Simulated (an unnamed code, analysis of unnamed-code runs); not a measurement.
# MgS (Fm-3m): V_S (F centre), q = +1

How does the lattice of MgS (Fm-3m) respond to V_S (F centre) at charge +1, and which states lie at the filling edge? The model is a cell of 128 host atoms with 1 S taken out.

Main program and level: unnamed code; plane-wave PAW DFT, PBEsol; relaxation and single points of a defect supercell at fixed charge in a uniform background.

### 1. Set-up

The cell holds 127 atoms: 64 Mg and 63 S. Cell: a = 14.657 Å, b = 14.657 Å, c = 14.657 Å, α = 60.0°, β = 60.0°, γ = 60.0°. It derives from MgS (space group Fm-3m). Nearest the centre at fractional (0.375, 0.625, 0.375): Mg60 at 2.59 Å, Mg58 at 2.59 Å, Mg52 at 2.59 Å, Mg84 at 2.59 Å, Mg90 at 2.59 Å, Mg82 at 2.59 Å, S50 at 3.66 Å, S28 at 3.66 Å. The cell carries charge +1.

Known beforehand: the electronic dielectric constant, 5.53, and the static one, 14.81, from a response run on this crystal (DFPT, PBEsol) at that run's own cell.

The cell's shortest repeat is 14.7 Å.

Spin is on, and the cell's moment is fixed at 1 μB.

### 2. Relaxation, PBEsol

Random displacements of about 0.05 Å break the site symmetry at the start, so that the relaxation can reach a distorted minimum if there is one. Forces are taken at the zone centre alone. The cell holds 1 electron fewer than the neutral one, with a uniform background that keeps it neutral on the whole. The electron count is odd, so at least one spin is unpaired; this run locks the moment at 1 μB.

File qp1_M1.relax_smeared/input.yaml:

```yaml
crystal:
  lattice:
    - [0.0, 2.5909902, 2.5909902]
    - [2.5909902, 0.0, 2.5909902]
    - [2.5909902, 2.5909902, 0.0]
  atoms:
    - { symbol: Mg, position: [0.0, 0.0, 0.0] }
    - { symbol: S, position: [0.5, 0.5, 0.5] }
  supercell: [4, 4, 4]
  defects: [{ vacancy: 51 }]
total_charge: 1
basis:
  ecutwfc: 420
  xc_grid: 2
hamiltonian:
  xc: pbesol
kpoints:
  mp_grid: { grid: [1, 1, 1] }
magnetization:
  spin_polarized: true
  initial_magnetization: 1
  spin_locking: { lock_magnetization: hard }
scf:
  occupations: { method: fermi_dirac, width: 0.01 }
  max_iter: 80
output:
  forces: true
  charged_corrections: { epsilon: 5.53, static_epsilon: 14.81 }
relax:
  f_tol: 0.01
  max_steps: 80
  random_displacement: { amplitude: 0.05, seed: 7 }
checkpoint:
  write: "../qp1_M1.relax_smeared.run"
  compress: false
  write_wavefunctions: true
  write_every: 100000
```

On the command line:

```console
$ dft run input.yaml --threads 4 --pin off --max-ram 18841MiB --backend cpu --events-out ev --progress --plain --runs-dir out
```

Numbers of over 12 decimals in the logs are rounded to 6 here.

What it wrote:

```text
[... repeated set-up lines and file paths are left out, and long positions are rounded to six places ...]
Engine: dft, aarch64-unknown-linux-gnu
Pseudopotentials: kind: paw
Pseudopotential: Mg, paw, valence charge 10, recommended cutoff 420 eV (normal), Mg.paw
Pseudopotential: S, paw, valence charge 6, recommended cutoff 420 eV (normal), S.paw
Functional definition: PBEsol
  exchange = pbesol_x
  correlation = pbesol_c
Crystal: 127 atoms, lattice volume = 2226.421 Å³
Basis set: ecut = 420 eV, 43599 PW (Γ), exchange–correlation on 200×200×200 points (8 copies of the dense FFT grid, shifted against one another)
Bands: 636, of which v1, the nominal top of the filled ones, is band 509 counted from 1 (508 counted from 0)
Symmetry: 1 space group operations
k-points: 1
Non-local potential: Mg, projectors of the file, l = 0: 3, l = 1: 2, l = 2: 1
Non-local potential: S, projectors of the file, l = 0: 2, l = 1: 2, l = 2: 2
PAW form: soft (Blöchl's): semilocal exchange-correlation on the pseudo side does not see the compensation charge
PAW frozen core: Mg, regenerated for the run's functional, and the local potential with it (the file was generated under x = pbe(κ = 0.804, μ = 0.219515), c = pbe(β = 0.066725))
PAW frozen core: S, regenerated for the run's functional, and the local potential with it (the file was generated under x = pbe(κ = 0.804, μ = 0.219515), c = pbe(β = 0.066725))
PAW one-centre angular grid: Mg, 110 points (default); XC on 64 Gauss nodes
PAW one-centre angular grid: S, 110 points (default); XC on 64 Gauss nodes
Initial density: superposition of atomic densities (chi_scale 0.1, normalization cell, long waves kept (reshape's long-wave potential 0.19 eV rms))
Starting moments: Σ|m| = 1 μB on 127 of 127 sites
Initial wavefunctions: pseudopotential atomic-orbital guess
Functional: x = pbesol(κ = 0.804, μ = 0.123457), c = pbesol(β = 0.046)
iter 1 solved again at ethr=1.80e-3 eV; its pass at ethr=3.10e-3 eV (dr2=1.83e1 eV) is discarded
SCF iter   1: F=—  HF=-178311.393020 eV  |F-HF|=—  |Δ(HF+E_count)|=         —  Δρ=1.83e-2 (↑1.72e-2 ↓1.83e-2)  dr2=1.83e1  dr2_m=3.33e-2  M=1.000 μB ∫|m|=1.021 μB  β_m=0.30  ethr=1.80e-3  ⟨swp⟩=14.0  Hψ=9350  notcnv=0  defer=12
preconditioner: auto → Resta (q_TF=auto, 2.394 Å⁻¹)  ε∞=4.0  [insulator: Δε(μ)=1.039 eV  Ē_g=10.205 eV  σ=0.010 eV  W_gap=1.00  n_scr=530 (ndim 8)  ℏωp=17.7 eV  f_vac=0.000  D(μ)=0.00/eV (n_scr^D=0)  ε∞_Penn≈4.0]
spin=Collinear: Resta preconditioning applied to the charge; magnetization (m = ρ↑ − ρ↓) channel mixes plain (no charge-response kernel on spin).
SCF iter   2: F=—  HF=-178309.528022 eV  |F-HF|=—  |Δ(HF+E_count)|=    1.86e0  Δρ=1.28e-2 (↑1.21e-2 ↓1.28e-2)  dr2=9.13e0  dr2_m=1.85e-2  M=1.000 μB ∫|m|=1.022 μB  β_m=0.63  ethr=1.80e-3  ⟨swp⟩=2.0  Hψ=1476  notcnv=0  defer=231
SCF iter   3: F=—  HF=-178309.364083 eV  |F-HF|=—  |Δ(HF+E_count)|=   1.64e-1  Δρ=1.69e-3 (↑1.66e-3 ↓1.69e-3)  dr2=1.98e-1  dr2_m=3.52e-4  M=1.000 μB ∫|m|=1.054 μB  β_m=0.75  ethr=8.98e-4  ⟨swp⟩=3.0  Hψ=1932  notcnv=0  defer=244
SCF iter   4: F=—  HF=-178309.453575 eV  |F-HF|=—  |Δ(HF+E_count)|=   8.95e-2  Δρ=2.93e-4 (↑2.81e-4 ↓2.93e-4)  dr2=4.14e-3  dr2_m=1.14e-5  M=1.000 μB ∫|m|=1.061 μB  β_m=0.87  ethr=1.94e-5  ⟨swp⟩=3.0  Hψ=1630  notcnv=0  defer=244
SCF iter   5: F=—  HF=-178309.456311 eV  |F-HF|=—  |Δ(HF+E_count)|=   2.74e-3  Δρ=4.93e-5 (↑4.83e-5 ↓4.93e-5)  dr2=2.66e-4  dr2_m=1.33e-7  M=1.000 μB ∫|m|=1.059 μB  β_m=0.89  ethr=4.07e-7  ⟨swp⟩=2.0  Hψ=1550  notcnv=0  defer=244
SCF iter   6: F=—  HF=-178309.456330 eV  |F-HF|=—  |Δ(HF+E_count)|=   1.94e-5  Δρ=1.25e-5 (↑1.25e-5 ↓1.25e-5)  dr2=1.61e-5  dr2_m=6.65e-9  M=1.000 μB ∫|m|=1.059 μB  β_m=0.94  ethr=2.62e-8  ⟨swp⟩=2.5  Hψ=2133  notcnv=0  defer=244
SCF iter   7: F=-178309.456336 eV  HF=-178309.456336 eV  |F-HF|=3.14e-7  |Δ(HF+E_count)|=   6.03e-6  Δρ=3.15e-6 (↑2.83e-6 ↓3.15e-6)  dr2=1.28e-6  dr2_m=2.58e-9  M=1.000 μB ∫|m|=1.059 μB  ethr=2.46e-10  ⟨swp⟩=3.5  Hψ=3315  notcnv=0
SCF 1 converged in 7 iterations: F = -178309.456336 eV  dr2 = 1.28e-6
  greatest PAW one-centre occupation: 1.000 electrons in one spin orbital (limit 2), on the Mg atom at site 2 (counted from 0), in its partial waves of l = 0
relax step   1: F+E_penalty+E_count = -178309.45633599 eV  Δ(F+E_penalty+E_count) = +0.000e0 eV  max|allowed force component| = 8.710e-1 eV/Å  Δτ_max = 0.0000 Å  (7 SCF iters, dr2 threshold 2.50e-6 eV, accepted)
[... the SCF cycles and remarks between the steps are left out from here to the last step ...]
relax step   2: F+E_penalty+E_count = -178310.61651406 eV  Δ(F+E_penalty+E_count) = -1.160e0 eV  max|allowed force component| = 2.149e-1 eV/Å  Δτ_max = 0.1977 Å  (5 SCF iters, dr2 threshold 4.74e-5 eV, accepted)
relax step   3: F+E_penalty+E_count = -178310.84199687 eV  Δ(F+E_penalty+E_count) = -2.255e-1 eV  max|allowed force component| = 4.872e-2 eV/Å  Δτ_max = 0.0587 Å  (6 SCF iters, dr2 threshold 2.89e-6 eV, accepted)
relax step   4: F+E_penalty+E_count = -178310.84392496 eV  Δ(F+E_penalty+E_count) = -1.928e-3 eV  max|allowed force component| = 1.375e-3 eV/Å  Δτ_max = 0.0124 Å  (5 SCF iters, dr2 threshold 1.48e-7 eV, accepted)
iter 1 solved again at ethr=4.11e-12 eV; its pass at ethr=3.10e-3 eV (dr2=4.18e-8 eV) is discarded
SCF iter   1: F=—  HF=-178310.843925 eV  |F-HF|=—  |Δ(HF+E_count)|=         —  Δρ=5.17e-7 (↑4.43e-7 ↓5.17e-7)  dr2=4.18e-8  dr2_m=1.95e-10  M=1.000 μB ∫|m|=1.061 μB  β_m=0.30  ethr=4.11e-12  ⟨swp⟩=1.0  Hψ=3532  notcnv=0  defer=244
SCF iter   2: F=-178310.843925 eV  HF=-178310.843925 eV  |F-HF|=2.97e-9  |Δ(HF+E_count)|=   1.46e-9  Δρ=4.02e-7 (↑3.37e-7 ↓4.02e-7)  dr2=2.56e-8  dr2_m=1.33e-10  M=1.000 μB ∫|m|=1.061 μB  ethr=4.11e-12  ⟨swp⟩=2.5  Hψ=2261  notcnv=0
SCF 5 converged in 2 iterations: F = -178310.843925 eV  dr2 = 2.56e-8
relax step   5: F+E_penalty+E_count = -178310.84392496 eV  Δ(F+E_penalty+E_count) = -5.064e-9 eV  max|allowed force component| = 1.374e-3 eV/Å  Δτ_max = 0.0000 Å  (2 SCF iters, accepted)
NSCF: frozen V_eff on 1 k-points
the band table was solved once a step of the walk had ended and its energy, with any forces and stress, was formed, with the checks that follow a solve (5010 applications of the Hamiltonian). They found nothing against the state; [...]
SCF converged after 2 iterations
Magnetization: 1.0000 μB (509.0000 up, 508.0000 down)
Absolute magnetization: 1.0610 μB (∫|ρ↑−ρ↓|, with the PAW one-centre terms)
Spin contamination: 0.0030 ħ² per cell (⟨S²⟩ above its minimum at these occupations)
Per-site moments (μB) at R_I (Å): [(1.4221790582584425e-5, 1.062799), (8.663729903938161e-5, 1.065356), (0.00144796, 1.065214), [... 124 left out ...]
Free energy (F): -178310.843925 eV
Harris-Foulkes:  -178310.843925 eV  (|F-HF|=2.97e-9)
Internal energy: -178310.843925 eV  (E = F + TS)
E sigma→0 (E₀):  -178310.843925 eV
Fermi energy:    8.137317 (↑ 8.436809, ↓ 7.479776) eV
--- Per-component energies (eV) ---
  E_band       = -21121.473854
  E_kinetic    = 11744.385600
  E_local      = -106817.904841  (includes V_loc(G=0)·N_el)
  E_nonlocal   = 7920.223437
  E_hartree    = 38052.777008
  E_xc         = -7987.674175
  E_vxc        = -8013.295438  (∫ρ·V_xc dr)
  E_paw        = -54820.482768  (= ΣΔE_a)
  E_vpaw       = -2060.440472  (= ΣTr[D̂ρ^β])
  E_aug_tail   = -0.000159  (compensation charges beyond the density's cutoff)
  E_ewald      = -66409.838018
  E_core_change = 7.669991  (= ΣΔE_core)
  E_smearing   = -0.000000  (= −TS)
  E_closure    = -0.000000  (closes the sum)
  E_deformation_potential = 13.558338  (in the stress; not in F)
  Σ components = -178310.843925   (vs F -178310.843925, Δ=0.00e0)
--- Forces (eV/Å), atoms counted from 1 ---
  atom   1  Mg    -0.00069100     0.00037302     0.00027942
  atom   2  S      0.00007498    -0.00000394     0.00026725
  [... 19 atoms left out ...]
  atom  22  S     -0.00029056     0.00003097     0.00025871
  [... 23 atoms left out ...]
  atom  46  S      0.00050545    -0.00012046     0.00039605
  [... 5 atoms left out ...]
  atom  52  Mg    -0.00018413     0.00013211    -0.00062656
  [... 4 atoms left out ...]
  atom  57  S      0.00020660    -0.00018794     0.00049956
  atom  58  Mg     0.00016524     0.00010082    -0.00023642
  atom  59  S      0.00022797     0.00000077     0.00026010
  atom  60  Mg    -0.00024701     0.00000647    -0.00000626
  [... 21 atoms left out ...]
  atom  82  Mg     0.00068432     0.00019336     0.00045406
  [... 1 atom left out ...]
  atom  84  Mg    -0.00073009    -0.00076098     0.00046605
  [... 5 atoms left out ...]
  atom  90  Mg    -0.00028085     0.00003223    -0.00137416
  [... 37 atoms left out ...]
  max |Σ_I F_I| component: 4.90e-5 eV/Å
--- Charged-cell corrections in eV (Makov–Payne, q = +1.000 e, ε = 14.810) ---
  F (periodic)     = -178310.843925  (uncorrected; the corrections below are reported, never added to it)
  E_corr1          = +0.107532  (monopole, q²α_M/2εL)
  F Makov-Payne    = -178310.736393  (F + E_corr1; no measured alignment; for a localised charge, not one spread in a band: unchecked)
  no potential alignment in this run, which stands beside a crystal: run the host's input off dft write-host-input, and read the two finished runs by dft place-levels (neither reads a slab, a wire or a sheet, whose cell leaves a vacuum)
--- Band table (eV) ---
  k-point 0 ↑: bands = ["-68.0363", "-68.0362", "-68.0360", "-68.0358", [... 628 left out ...] "14.1157", "14.1158", "14.1369", "14.1370"]
  k-point 0 ↓: bands = ["-68.0304", "-68.0303", "-68.0301", "-68.0299", [... 628 left out ...] "14.1187", "14.1187", "14.1395", "14.1395"]
--- Relaxed structure (5 steps of the walk, 5 accepted, 0 SCFs on fresh bases) ---
  F+E_penalty+E_count = -178310.84392496 eV   max|allowed force component| = 1.374e-3 eV/Å
  atoms:
    - { symbol: Mg, position: [-0.000724, 0.000773, -0.000644] }
    - { symbol: S, position: [0.125098, 0.124604, 0.125171] }
    [... 19 atoms left out ...]
    - { symbol: S, position: [0.128013, 0.625102, 0.621953] }
    [... 23 atoms left out ...]
    - { symbol: S, position: [0.374951, 0.378161, 0.621949] }
    [... 5 atoms left out ...]
    - { symbol: Mg, position: [0.244685, 0.494841, 0.505274] }
    [... 4 atoms left out ...]
    - { symbol: S, position: [0.374954, 0.872018, 0.128088] }
    - { symbol: Mg, position: [0.244677, 0.755380, 0.244726] }
    - { symbol: S, position: [0.374955, 0.872021, 0.375015] }
    - { symbol: Mg, position: [0.244668, 0.755383, 0.505295] }
    [... 21 atoms left out ...]
    - { symbol: Mg, position: [0.505229, 0.494808, 0.244732] }
    [... 1 atom left out ...]
    - { symbol: Mg, position: [0.505229, 0.494813, 0.505314] }
    [... 5 atoms left out ...]
    - { symbol: Mg, position: [0.505255, 0.755406, 0.244710] }
    [... 37 atoms left out ...]
```

Elapsed: 5.9 min, on 4 threads of Arm Neoverse V1, shared host; peak memory 7.4 GiB; 23 min of CPU time.

Step by step:

```
step  energy less that of the first step (eV)  largest force component (eV/Å)
   1                                   0.0000                          0.8710
   2                                  -1.1602                          0.2149
   3                                  -1.3857                          0.0487
   4                                  -1.3876                          0.0014
   5                                  -1.3876                          0.0014
```

The atoms that moved most (Å, from the sites as typed, ahead of the random displacement):

```
atom      dx      dy      dz  length
Mg90   0.000   0.000   0.110   0.110
Mg84   0.000   0.110   0.000   0.110
Mg82  -0.110   0.000   0.000   0.110
Mg60   0.109   0.000   0.000   0.109
Mg58   0.000  -0.109   0.000   0.109
Mg52   0.000   0.000  -0.109   0.109
 S81   0.032   0.000  -0.032   0.045
 S75   0.032  -0.032   0.000   0.045
```

The largest force component ends at 0.0014 eV/Å, within the tolerance of 0.01 eV/Å. The energy fell by 1.39 eV, counted from the randomly displaced start.

Neighbours of the ideal centre at the end:

```
atom  distance (Å)
Mg82         2.699
Mg52         2.700
Mg84         2.700
Mg58         2.701
Mg90         2.701
Mg60         2.702
 S75         3.618
 S44         3.618
 S81         3.619
 S50         3.619
 S46         3.619
 S20         3.619
 S83         3.619
 S57         3.620
 S22         3.620
 S53         3.620
```

(Continued in part 2 of 2.)

[Logs are printed without paths, hosts, clocks, repeated set-up lines and the standing remarks that a program may print on its own settings, such as how far it seeks lower states.]

[Hosts, paths, dates, database ids (printed as entryN), source tags and the programs' standing remarks are cut or masked in the printed files.]

[A defect's name tells the site on which it was built; relaxed atoms can leave that site.]

[For some hosts the program warned that the k-mesh of the response run may be too coarse for force constants and the static dielectric constant; such warnings are not shown here.]
